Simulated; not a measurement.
## BaTiO3 (R3m): G0W0 on DFT+U starts

Aim: G0W0 for BaTiO3 (R3m) as the U on Ti d of the start is raised.

Method: G0W0 on a series of starts, plane waves, PAW.

**1. The structure**

The structure is trigonal, space group R3m (No. 160). Conventional cell: a = 5.655 Å, b = 5.655 Å, c = 6.955 Å, α = 90.00°, β = 90.00°, γ = 120.00°. Nearest to Ba lie 12 O at 2.79 to 2.89 Å. Nearest to Ti lie 6 O at 1.87 to 2.14 Å. Nearest to O lie 2 Ti at 1.87 to 2.14 Å and 4 Ba at 2.79 to 2.89 Å. Farther neighbours and most contacts between anions are not listed.

The cell and positions come from the Crystallography Open Database and are kept as given unless a step says otherwise. Spin-orbit coupling is left out unless a step names it.

**2. Start LDA**

Now the one-shot GW correction: screening in the RPA, then the self-energy of the levels asked for. This step takes PAW set soft_1 files.

This step: G0W0 on LDA, plane waves, PAW; PAW set soft_1.

Contents of input.yaml:

```yaml
crystal:
  lattice:
    - [2.8273666084, 1.6323808724, 2.3183934932]
    - [-2.8273666084, 1.6323808724, 2.3183934932]
    - [0.0, -3.2647617449, 2.3183934932]
  atoms:
    - { symbol: Ba, position: [0.0, 0.0, 0.0] }
    - { symbol: Ti, position: [0.4845, 0.4845, 0.4845] }
    - { symbol: O, position: [0.5086, 0.5086, 0.0175] }
    - { symbol: O, position: [0.0175, 0.5086, 0.5086] }
    - { symbol: O, position: [0.5086, 0.0175, 0.5086] }
kpoints:
  mp_grid: { grid: [4, 4, 4] }
hamiltonian:
  xc: lda
  pseudopotentials: { kind: paw, paw: { folder: soft_1 }, xc_functional: pbe }
scf:
  occupations: { method: fixed }
gw:
  n_empty_bands: 267
  ecut_chi: 150.0
  qp_bands: [v2, c2]
  qp_kpoints: band_edges
  screening: { model: contour_deformation }
```

The run is started by

```sh
$ dft run input.yaml --threads 4 --pin off --max-ram 138240MiB --backend cuda --events-out ev --progress --plain --runs-dir out --devices 1 --max-vram 26GiB
```

Numbers of over 12 decimals in the logs are rounded to 6 here.

What it wrote:

```text
GPUs: using 1 of 1 available (devices: 1).
Engine: dft, x86_64-unknown-linux-gnu
Pseudopotentials: kind: paw
Pseudopotential: Ba, paw, valence charge 10, recommended cutoff 420 eV (normal), soft_1/Ba.paw
Pseudopotential: Ti, paw, valence charge 12, recommended cutoff 420 eV (normal), soft_1/Ti.paw
Pseudopotential: O, paw, valence charge 6, recommended cutoff 420 eV (normal), soft_1/O.paw
Functional definition: SPW92
  exchange = slater_x
  correlation = pw_c
device memory: the entry about to start is reckoned to put 0.6 GiB on a device that reports 73.3 GiB free (of which the cap on the GPU budget leaves the run 26.0 GiB)
GPU FFT provider: cuFFT
GPU libraries: cuBLAS 13.8.2, cuFFT 12.4.0, cuSOLVER 12.3.4
Crystal: 5 atoms, lattice volume = 64.201 Å³
Basis set: ecut = 420 eV, 1237 PW (Γ)
Bands: 25, of which v1, the nominal top of the filled ones, is band 20 counted from 1 (19 counted from 0)
Symmetry: 6 space group operations
Space group: R3m (ITA 160), of the structure as read, at distance tolerance 4.0e-5 Å
k-points: 13 of 64 (time reversal used)
Non-local potential: Ba, projectors of the file, l = 0: 3, l = 1: 2, l = 2: 2, l = 3: 2
Non-local potential: Ti, projectors of the file, l = 0: 3, l = 1: 2, l = 2: 3, l = 3: 1
Non-local potential: O, projectors of the file, l = 0: 2, l = 1: 2, l = 2: 1
PAW form: soft (Blöchl's): semilocal exchange-correlation on the pseudo side does not see the compensation charge
PAW frozen core: Ba, regenerated for the run's functional, and the local potential with it (the file was generated under x = pbe(κ = 0.804, μ = 0.219515), c = pbe(β = 0.066725))
PAW frozen core: Ti, regenerated for the run's functional, and the local potential with it (the file was generated under x = pbe(κ = 0.804, μ = 0.219515), c = pbe(β = 0.066725))
PAW frozen core: O, regenerated for the run's functional, and the local potential with it (the file was generated under x = pbe(κ = 0.804, μ = 0.219515), c = pbe(β = 0.066725))
PAW one-centre angular grid: Ba, 194 points (default); XC on 64 Gauss nodes
PAW one-centre angular grid: Ti, 590 points (default); XC on 64 Gauss nodes
PAW one-centre angular grid: O, 110 points (default); XC on 64 Gauss nodes
Initial density: superposition of atomic densities (chi_scale 0.1, normalization cell, long waves kept (reshape's long-wave potential 0.00 eV rms))
Initial wavefunctions: pseudopotential atomic-orbital guess
GPU buffer pool allocated for 19683 grid points (all kernels)
GPU transforms: local potential and band sums: pruned to the plane-wave sphere, on 27×27×27
Functional: x = slater, c = lda
SCF iter   1: F=—  HF=-9905.097852 eV  |F-HF|=—  |Δ(HF+E_count)|=         —  Δρ=5.59e-2  dr2=1.95e0  ethr=3.10e-3  ⟨swp⟩=4.8  Hψ=1256  notcnv=0  defer=25
preconditioner: auto → Resta (q_TF=auto, 2.521 Å⁻¹)  ε∞=5.8  [insulator: Δε(μ)=2.556 eV  Ē_g=11.529 eV  n_scr=18 (ndim 8)  ℏωp=25.4 eV  f_vac=0.000  ε∞_Penn≈5.8]
SCF iter   2: F=—  HF=-9904.694431 eV  |F-HF|=—  |Δ(HF+E_count)|=   4.03e-1  Δρ=2.35e-2  dr2=4.91e-1  ethr=3.10e-3  ⟨swp⟩=2.5  Hψ=596  notcnv=0  defer=18
SCF iter   3: F=—  HF=-9904.624218 eV  |F-HF|=—  |Δ(HF+E_count)|=   7.02e-2  Δρ=1.78e-2  dr2=1.94e-1  ethr=1.23e-3  ⟨swp⟩=2.2  Hψ=543  notcnv=0  defer=26
SCF iter   4: F=—  HF=-9904.591466 eV  |F-HF|=—  |Δ(HF+E_count)|=   3.28e-2  Δρ=6.86e-3  dr2=3.54e-2  ethr=4.85e-4  ⟨swp⟩=2.4  Hψ=629  notcnv=0  defer=25
SCF iter   5: F=—  HF=-9904.584193 eV  |F-HF|=—  |Δ(HF+E_count)|=   7.27e-3  Δρ=1.62e-3  dr2=1.72e-3  ethr=8.84e-5  ⟨swp⟩=2.1  Hψ=458  notcnv=0  defer=36
SCF iter   6: F=—  HF=-9904.583861 eV  |F-HF|=—  |Δ(HF+E_count)|=   3.32e-4  Δρ=3.14e-4  dr2=7.01e-5  ethr=4.29e-6  ⟨swp⟩=2.2  Hψ=493  notcnv=0  defer=37
SCF iter   7: F=—  HF=-9904.583850 eV  |F-HF|=—  |Δ(HF+E_count)|=   1.10e-5  Δρ=3.17e-5  dr2=5.00e-7  ethr=1.75e-7  ⟨swp⟩=2.2  Hψ=497  notcnv=0  defer=15
[...]
NSCF: frozen V_eff on 1 k-points
device memory: the entry about to start is reckoned to put 0.3 GiB on a device that reports 62.5 GiB free (of which the cap on the GPU budget leaves the run 26.0 GiB)
NSCF: frozen V_eff on 1 k-points
SCF converged after 8 iterations
Free energy (F): -9904.583849 eV
Harris-Foulkes:  -9904.583849 eV  (|F-HF|=7.15e-9)
Internal energy: -9904.583849 eV  (E = F + TS)
E sigma→0 (E₀):  -9904.583849 eV
Fermi energy:    9.818031 eV
--- Per-component energies (eV) ---
  E_band       = -151.076828
  E_kinetic    = 942.908697
  E_local      = -2203.235027  (includes V_loc(G=0)·N_el)
  E_nonlocal   = 320.908708
  E_hartree    = 842.706114
  E_xc         = -526.072883
  E_vxc        = -549.301188  (∫ρ·V_xc dr)
  E_paw        = -6473.487251  (= ΣΔE_a)
  E_vpaw       = -347.775393  (= ΣTr[D̂ρ^β])
  E_aug_tail   = 0.002241  (compensation charges beyond the density's cutoff)
  E_ewald      = -2809.213684
  E_core_change = 0.899235  (= ΣΔE_core)
  E_smearing   = -0.000000  (= −TS)
  E_closure    = -0.000000  (closes the sum)
  Σ components = -9904.583849   (vs F -9904.583849, Δ=0.00e0)
--- Band table (eV; the first three rows and the last of 13) ---
  k-point 0: bands = [... 16 lower, 8.7190, 9.3230, 9.4671, 9.4671, 12.1724, 12.1724, 12.3276, 14.3943, ... 1 higher]
  k-point 1: bands = [... 16 lower, 8.3858, 8.6098, 9.1870, 9.2337, 12.2621, 12.8858, 12.9677, 14.3854, ... 1 higher]
  k-point 2: bands = [... 16 lower, 8.1369, 8.1936, 8.8900, 9.0296, 12.3296, 13.6160, 13.7113, 14.3554, ... 1 higher]
  k-point 12: bands = [... 16 lower, 7.5310, 9.8031, 9.8031, 9.8180, 14.1730, 14.3218, 14.3218, 16.4735, ... 1 higher]
--- G₀W₀: contour deformation, 7 samples at zero and on the imaginary axis and 1 off it, 64 q-points, 267 empty bands' worth ---
  eigenvalues of the whole cell's RPA ε∞ on this k-mesh (on a slab, of 1 + 4πα/V) = 5.3904, 5.8607, 5.8607; static W/v taken at q = 0 is 0.175482
  bands read: the sum over 287 bands ends inside a degenerate multiplet in 1 slot, whose members it reads at an even weight; the widest, k=0: bands 287 to 288 (counted from 1) at 1/2 each
  gw.qp_kpoints: band_edges: 9 of 13 stored k-points solved, in 1 pass; an edge of the gap read off the rows below is read off those points alone
    valence top: of the k-points left out ik 8 came nearest to being solved in a further pass, in band 20 (counted from 1, as in the quasiparticle table): it holds the edge there only if its correction is more favourable than any solved in that band by at least 0.464 eV; those differ by 0.070 eV
    conduction bottom: of the k-points left out ik 9 came nearest to being solved in a further pass, in band 21 (counted from 1, as in the quasiparticle table): it holds the edge there only if its correction is more favourable than any solved in that band by at least 0.976 eV; those differ by 0.040 eV
    ik  band        ε_KS         Σx   Σc(E_QP)       V_xc       Z   E_QP_lin       E_QP  E_QP is
     0    19      9.4671   -25.7743     4.0837   -21.4345  0.7298     9.2098     9.2109  root
     0    20      9.4671   -25.7743     4.0837   -21.4345  0.7298     9.2098     9.2109  root
     0    21     12.1724   -13.0308    -6.1884   -20.6661  0.7420    13.6575    13.6193  root
     0    22     12.1724   -13.0308    -6.1884   -20.6661  0.7420    13.6575    13.6193  root
     1    19      9.1870   -25.2030     3.9696   -20.9786  0.7278     8.9310     8.9322  root
     1    20      9.2337   -25.7688     4.2228   -21.2661  0.7278     8.9525     8.9539  root
     1    21     12.2621   -13.2466    -6.2412   -20.9404  0.7393    13.7542    13.7147  root
     1    22     12.8858   -13.9882    -6.5021   -21.9528  0.7246    14.3956    14.3483  root
     2    19      8.8900   -25.3107     4.1179   -20.9101  0.7254     8.6057     8.6072  root
     2    20      9.0296   -25.8908     4.3984   -21.1806  0.7264     8.7160     8.7178  root
     2    21     12.3296   -13.3375    -6.4034   -21.2203  0.7362    13.8517    13.8090  root
     2    22     13.6160   -14.6499    -7.0335   -23.1566  0.7027    15.1527    15.0892  root
     3    19      8.9276   -25.2422     4.1775   -20.7705  0.7269     8.6318     8.6335  root
     3    20      9.3435   -25.4470     4.4245   -20.6983  0.7230     9.0173     9.0194  root
[...]
10    22     13.9857   -14.6937    -7.3607   -23.5353  0.6940    15.5378    15.4665  root
    12    19      9.8031   -25.7385     4.5615   -20.8824  0.7221     9.5070     9.5086  root
    12    20      9.8180   -25.7631     4.5724   -20.8952  0.7221     9.5209     9.5225  root
    12    21     14.1730   -14.6101    -7.6418   -23.7242  0.6865    15.7218    15.6452  root
    12    22     14.3218   -14.7070    -7.7331   -23.9194  0.6832    15.8807    15.8011  root
```

Elapsed: 13 s, on 1 × NVIDIA H100 80GB HBM3 (shared by 3 runs) with 4 threads of AMD EPYC 7R13 (Zen 3), shared host; peak memory 1.3 GiB; 13 s of CPU time.

Reading the cycles: dr2 is the Hartree energy of the density residual (eV), the measure of convergence; HF is the Harris–Foulkes estimate of the energy, which meets the free energy F at convergence.

Numbers from this step:

```
bands summed                                 : 287
RPA ε∞ on this mesh (eigenvalues)            : 5.390, 5.861, 5.861
plane waves in the screening matrix          : 251
q-points in the mesh                         : 64
G0W0 gap on the mesh                         : 4.097 eV
k of the valence top                         : -0.5, -0.5, -0.5
k of the conduction bottom                   : 0, 0, 0
starting gap on the mesh                     : 2.354 eV
Z at the valence top                         : 0.7221
Z at the conduction bottom                   : 0.7420
least direct G0W0 gap on the computed points : 4.408 eV
```

The gap on the mesh goes from 2.35 eV to 4.10 eV, a correction of +1.74 eV. Between the two edge states, bare exchange in place of the xc potential would open the gap by 12.50 eV, and correlation takes back 10.76 eV.

**3. Start LDA+U(Ti-d,1)**

A Hubbard term shifts the chosen shell in the start, and with it the screening and the orbitals.

This step: G0W0 on LDA+U, plane waves, PAW; PAW set soft_1.

Changes to input.yaml since step 2:

```diff
@@ -15,2 +15,5 @@
   xc: lda
+  hubbard:
+    projectors: ortho-atomic
+    sites: [{ species: Ti, l: d, u_eff: 1.0 }]
   pseudopotentials: { kind: paw, paw: { folder: soft_1 }, xc_functional: pbe }
```

What it wrote:

```text
GPUs: using 1 of 1 available (devices: 1).
[...]
GPU FFT provider: cuFFT
GPU libraries: cuBLAS 13.8.2, cuFFT 12.4.0, cuSOLVER 12.3.4
Crystal: 5 atoms, lattice volume = 64.201 Å³
Basis set: ecut = 420 eV, 1237 PW (Γ)
Bands: 25, of which v1, the nominal top of the filled ones, is band 20 counted from 1 (19 counted from 0)
[... 1 set-up line left out ...]
[...]
k-points: 13 of 64 (time reversal used)
[...]
GPU buffer pool allocated for 19683 grid points (all kernels)
[...]
SCF iter   1: F=—  HF=-9904.226281 eV  |F-HF|=—  |Δ(HF+E_count)|=         —  Δρ=5.56e-2  dr2=2.11e0  ethr=3.10e-3  ⟨swp⟩=4.8  Hψ=1261  notcnv=0  defer=24
[...]
SCF iter   8: F=-9903.678717 eV  HF=-9903.678717 eV  |F-HF|=4.22e-9  |Δ(HF+E_count)|=   2.35e-7  Δρ=5.74e-6  dr2=1.72e-8  ethr=2.50e-10  ⟨swp⟩=6.5  Hψ=1443  notcnv=0
SCF 1 converged in 8 iterations: F = -9903.678717 eV  dr2 = 1.72e-8
[...]
Occupation matrices written to <dir>
[...]
0    19      9.5017   -25.7962     4.0983   -21.4110  0.7317     9.2135     9.2148  root
     0    20      9.5017   -25.7962     4.0983   -21.4110  0.7317     9.2135     9.2148  root
     0    21     12.2965   -12.9589    -6.2107   -20.4536  0.7420    13.6096    13.5806  root
     0    22     12.2965   -12.9589    -6.2107   -20.4536  0.7420    13.6096    13.5806  root
     1    19      9.2299   -25.2508     4.0058   -20.9464  0.7297     8.9297     8.9313  root
     1    20      9.2647   -25.7683     4.2265   -21.2340  0.7297     8.9552     8.9568  root
     1    21     12.3835   -13.1664    -6.2669   -20.7255  0.7393    13.7058    13.6756  root
     1    22     12.9884   -13.9145    -6.5173   -21.7538  0.7249    14.3473    14.3103  root
[...]
12    19      9.8445   -25.7644     4.5687   -20.8814  0.7243     9.5285     9.5303  root
    12    20      9.8596   -25.7888     4.5793   -20.8944  0.7243     9.5426     9.5444  root
    12    21     14.2380   -14.5437    -7.6211   -23.5331  0.6881    15.6688    15.6062  root
    12    22     14.3837   -14.6434    -7.7104   -23.7321  0.6849    15.8277    15.7620  root
[key lines of the parts left out:]
SCF converged after 8 iterations
Free energy (F): -9903.678717 eV
Fermi energy:    9.859554 eV
```

The job ended after 8.5 s (1 × NVIDIA H100 80GB HBM3 (shared by 3 runs) with 4 threads; peak memory 1.3 GiB; 16 s of CPU time).

Numbers from this step:

- bands summed: 287
- RPA ε∞ on this mesh (eigenvalues): 5.318, 5.769, 5.769
- plane waves in the screening matrix: 251
- q-points in the mesh: 64
- G0W0 gap on the mesh: 4.036 eV
- k of the valence top: -0.5, -0.5, -0.5
- k of the conduction bottom: 0, 0, 0
- starting gap on the mesh: 2.437 eV
- Z at the valence top: 0.7243
- Z at the conduction bottom: 0.7420
- least direct G0W0 gap on the computed points: 4.366 eV

Against the run with 4×4×4 mesh, 267 empty bands, screening to 150 eV, PAW set soft_1 files on LDA, the gap moves by −0.06 eV, while the start moved by +0.08 eV.

**4. Start LDA+U(Ti-d,4)**

Changes to input.yaml since step 3:

```diff
@@ -17,3 +17,3 @@
     projectors: ortho-atomic
-    sites: [{ species: Ti, l: d, u_eff: 1.0 }]
+    sites: [{ species: Ti, l: d, u_eff: 4.0 }]
   pseudopotentials: { kind: paw, paw: { folder: soft_1 }, xc_functional: pbe }
```

What it wrote:

```text
GPUs: using 1 of 1 available (devices: 1).
[...]
GPU FFT provider: cuFFT
GPU libraries: cuBLAS 13.8.2, cuFFT 12.4.0, cuSOLVER 12.3.4
Crystal: 5 atoms, lattice volume = 64.201 Å³
Basis set: ecut = 420 eV, 1237 PW (Γ)
Bands: 25, of which v1, the nominal top of the filled ones, is band 20 counted from 1 (19 counted from 0)
[... 1 set-up line left out ...]
[...]
k-points: 13 of 64 (time reversal used)
[...]
1    22     13.3399   -13.6782    -6.5659   -21.0800  0.7261    14.1890    14.1757  root
[...]
12    19      9.9736   -25.8496     4.5912   -20.8789  0.7314     9.5918     9.5941  root
    12    20      9.9892   -25.8735     4.6008   -20.8926  0.7314     9.6068     9.6091  root
    12    21     14.4657   -14.3161    -7.5655   -22.8864  0.6932    15.4989    15.4705  root
    12    22     14.6000   -14.4265    -7.6494   -23.1019  0.6902    15.6565    15.6260  root
[key lines of the parts left out:]
SCF converged after 8 iterations
Free energy (F): -9901.037970 eV
Fermi energy:    9.989204 eV
```

Run time: 12 s. Hardware: 1 × NVIDIA H100 80GB HBM3 (shared by 3 runs) with 4 threads; peak memory 1.3 GiB.

Numbers from this step:

| Item | Value |
| --- | --- |
| bands summed | 287 |
| RPA ε∞ on this mesh (eigenvalues) | 5.106, 5.499, 5.499 |
| plane waves in the screening matrix | 251 |
| G0W0 gap on the mesh | 3.837 eV |
| k of the valence top | -0.5, -0.5, -0.5 |
| k of the conduction bottom | 0, 0, 0 |
| starting gap on the mesh | 2.731 eV |
| least direct G0W0 gap on the computed points | 4.219 eV |

Against the run with 4×4×4 mesh, 267 empty bands, screening to 150 eV, PAW set soft_1 files on LDA+U(Ti-d,1), the gap moves by −0.20 eV, while the start moved by +0.29 eV.

**5. Start LDA+U(Ti-d,8)**

Changes to input.yaml since step 4:

```diff
@@ -17,3 +17,3 @@
     projectors: ortho-atomic
-    sites: [{ species: Ti, l: d, u_eff: 4.0 }]
+    sites: [{ species: Ti, l: d, u_eff: 8.0 }]
   pseudopotentials: { kind: paw, paw: { folder: soft_1 }, xc_functional: pbe }
```

What it wrote:

```text
GPUs: using 1 of 1 available (devices: 1).
[...]
GPU FFT provider: cuFFT
GPU libraries: cuBLAS 13.8.2, cuFFT 12.4.0, cuSOLVER 12.3.4
Crystal: 5 atoms, lattice volume = 64.201 Å³
Basis set: ecut = 420 eV, 1237 PW (Γ)
Bands: 25, of which v1, the nominal top of the filled ones, is band 20 counted from 1 (19 counted from 0)
[... 1 set-up line left out ...]
[...]
k-points: 13 of 64 (time reversal used)
[...]
1    22     13.9388   -13.3718    -6.6064   -20.0073  0.7283    13.9680    13.9680  root
[...]
12    19     10.1554   -25.9790     4.6228   -20.8764  0.7416     9.6722     9.6756  root
    12    20     10.1719   -26.0033     4.6319   -20.8913  0.7416     9.6884     9.6918  root
    12    21     14.8779   -13.9376    -7.4942   -21.8068  0.7008    15.2559    15.2528  root
    12    22     14.9925   -14.0671    -7.5804   -22.0599  0.6977    15.4088    15.4049  root
[key lines of the parts left out:]
SCF converged after 9 iterations
Free energy (F): -9897.718813 eV
Fermi energy:    10.171931 eV
```

Wall time 11 s (1 × NVIDIA H100 80GB HBM3 (shared by 3 runs) with 4 threads); peak memory 1.3 GiB.

This step gave:

| Quantity | Value |
| --- | --- |
| bands summed | 287 |
| RPA ε∞ on this mesh (eigenvalues) | 4.847, 5.169, 5.169 |
| plane waves in the screening matrix | 251 |
| G0W0 gap on the mesh | 3.544 eV |
| k of the valence top | -0.5, -0.5, -0.5 |
| k of the conduction bottom | 0, 0, 0 |
| starting gap on the mesh | 3.273 eV |
| least direct G0W0 gap on the computed points | 3.991 eV |

Against the run with 4×4×4 mesh, 267 empty bands, screening to 150 eV, PAW set soft_1 files on LDA+U(Ti-d,4), the gap moves by −0.29 eV, while the start moved by +0.54 eV.

**6. The series**

All with 4×4×4 mesh, 267 empty bands, screening to 150 eV, PAW set soft_1 files. Times are wall times on 1 × NVIDIA H100 80GB HBM3 (shared by 3 runs) with 4 threads of AMD EPYC 7R13 (Zen 3), shared host, good to a factor of about two.

```tsv
U on Ti d (eV)	starting gap (eV)	G0W0 gap (eV)	shift (eV)	mean RPA ε∞	time
0	2.35	4.10	+1.74	5.70	13 s
1	2.44	4.04	+1.60	5.62	8.5 s
4	2.73	3.84	+1.11	5.37	12 s
8	3.27	3.54	+0.27	5.06	11 s
```

**7. Summary of results**

```
LDA           : start 2.35 eV, G0W0 4.10 eV
LDA+U(Ti-d,1) : start 2.44 eV, G0W0 4.04 eV
LDA+U(Ti-d,4) : start 2.73 eV, G0W0 3.84 eV
LDA+U(Ti-d,8) : start 3.27 eV, G0W0 3.54 eV
known limits  : not at the basis limit; no spin-orbit coupling; coarse k mesh
```

In words: From 0 to 8 eV the starting gap changes by +0.92 eV and the G0W0 gap by −0.55 eV, while the mean ε∞ goes from 5.70 to 5.06. The correction stays positive over the whole series, so no start here reproduces itself. Bands and cutoff are finite, so the gap is not at the basis limit. The miss can reach some tenths of an eV and take either sign; the mesh is an error of its own. The 4×4×4 mesh is coarse for this cell (its supercell is 16 Å along the shortest edge). The RPA ε∞ on it, from the LDA start, is 5.39 and 5.86; such meshes misread the long-range screening, most where the gap is narrow. The many-body steps are scalar-relativistic: spin-orbit coupling is not in them.

[Paths, hosts, dates, memory and timing lines, banners, echoed tables and standing remarks are left out of the program output.]

[Logs are printed without paths, hosts, clocks, repeated set-up lines and the standing remarks that a program may print on its own settings, such as how far it seeks lower states.]

[Runs of the session that timed out or met a known fault of the program may be left out.]

[Cells called generated may have been cut or substituted from an entry of the Crystallography Open Database or the Materials Project.]

[Hosts, paths, dates, database ids (printed as entryN), source tags and the programs' standing remarks are cut or masked in the printed files.]
